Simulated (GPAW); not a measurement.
Consider BP (P6_3mc).

```xyz
4
Lattice="3.1883 0.0000 0.0000 -1.5942 2.7612 0.0000 0.0000 0.0000 5.2901" Properties=species:S:1:pos:R:3 pbc="T T T"
P     0.0000    1.8408    1.9816
P     1.5942    0.9204    4.6267
B     0.0000    1.8408    0.0022
B     1.5942    0.9204    2.6472
```

Absorber: atom 1, with 3 B at 1.96 Å and 1 B at 1.98 Å (tetrahedral, site symmetry 3m). Method: GPAW, LDA, full core hole (charged cell), 12-atom cell with 5.5 Å between holes, 5×5×5 k points, dipole transitions, Gaussian full width 0.9 eV up to 4 eV, rising linearly to 3.5 eV at 25 eV.

Q: What does the P K edge look like?

Main maxima up to 24 eV above the zero (height): 2.0 eV (1.61), 3.6 eV (1.66), 7.0 eV (1.01) and 15.3 eV (1.26). A K edge sees empty p states on the absorber. The total-energy difference plus the lowest empty eigenvalue puts the zero at 2148.32 eV. One term is added: -15.84 eV, since the hole is spin-paired here and a spin-polarised one costs that much less in the free atom (computed apart). The photon energy is then 2132.48 eV. The functional and the charged cell's background leave an error in such absolute values: in the free atom LDA prices this hole 8.5 eV below PBE (computed apart), and PBE is itself good to a few eV.

The P K spectrum (energy from the lowest empty level; intensity scaled to a mean of 1 over the first 20 eV; polarised curves are means over the symmetry-equivalent atoms):

```csv
E (eV),isotropic,ε ⊥ c,ε ∥ c
-2.0,0.00,0.00,0.00
-1.5,0.00,0.00,0.00
-1.0,0.00,0.00,0.00
-0.5,0.01,0.01,0.01
0.0,0.13,0.14,0.11
0.5,0.49,0.56,0.36
1.0,1.03,1.08,0.92
1.5,1.43,1.33,1.63
2.0,1.61,1.36,2.11
2.5,1.56,1.29,2.08
3.0,1.57,1.52,1.67
3.5,1.66,1.84,1.28
4.0,1.48,1.75,0.95
4.5,1.16,1.33,0.84
5.0,1.07,1.18,0.86
5.5,0.92,0.93,0.90
6.0,0.88,0.80,1.04
6.5,0.97,0.89,1.11
7.0,1.01,0.99,1.05
7.5,0.98,0.98,0.99
8.0,0.92,0.91,0.94
8.5,0.88,0.87,0.90
9.0,0.88,0.86,0.91
9.5,0.85,0.81,0.93
10.0,0.80,0.74,0.92
10.5,0.76,0.69,0.89
11.0,0.76,0.70,0.87
11.5,0.79,0.76,0.86
12.0,0.83,0.81,0.86
12.5,0.86,0.84,0.90
13.0,0.90,0.87,0.95
13.5,0.96,0.94,1.01
14.0,1.06,1.07,1.04
14.5,1.17,1.23,1.06
15.0,1.25,1.34,1.07
15.5,1.26,1.35,1.07
16.0,1.21,1.29,1.06
16.5,1.13,1.17,1.04
17.0,1.01,1.02,0.98
17.5,0.87,0.86,0.89
18.0,0.74,0.72,0.78
18.5,0.65,0.64,0.68
19.0,0.60,0.59,0.61
19.5,0.57,0.57,0.56
20.0,0.55,0.55,0.54
20.5,0.54,0.54,0.53
21.0,0.53,0.52,0.53
21.5,0.52,0.51,0.54
22.0,0.51,0.49,0.54
22.5,0.50,0.48,0.53
23.0,0.49,0.47,0.53
23.5,0.48,0.46,0.52
24.0,0.47,0.45,0.51
24.5,0.47,0.45,0.49
25.0,0.47,0.46,0.48
25.5,0.47,0.47,0.47
```

The holes are only 5.5 Å apart, so the shape is probably not converged with cell size; no larger cell was run here. The mesh is coarse (0.27 Å⁻¹ between points), so small maxima may be mesh ripples. The structure is a computed Materials Project entry and may be a hypothetical form.

Run times and hardware (GPAW, LDA, BP, cutoff 430 eV), all on 4 MPI ranks of Intel Xeon Platinum 8488C (Sapphire Rapids), shared host:

| run | atoms | k-mesh | spectrum's k-mesh | empty bands | core hole | wall time |
| --- | --- | --- | --- | --- | --- | --- |
| SCF | 4 | 9×9×5 | – | – | – | 5.3 s |
| core-level spectrum | 12 | 4×4×4 | 5×5×5 | 86 | FCH | 80 s |

[Banner, clock and machine lines of the logs are left out without a mark of their own.]

[Logs are printed without paths, hosts, clocks, repeated set-up lines and the standing remarks that a program may print on its own settings, such as how far it seeks lower states.]

[Hosts, paths, dates, database ids (printed as entryN), source tags and the programs' standing remarks are cut or masked in the printed files.]

[Lists of maxima count a maximum above −3 eV only where it reaches 4 % of the highest in the window and stands out from its surroundings by 2 % of it (1.5 % where it reaches 55 %); shoulders and weaker maxima are passed over, and of the rest the first, up to two pre-edge ones and the few strongest are named.]
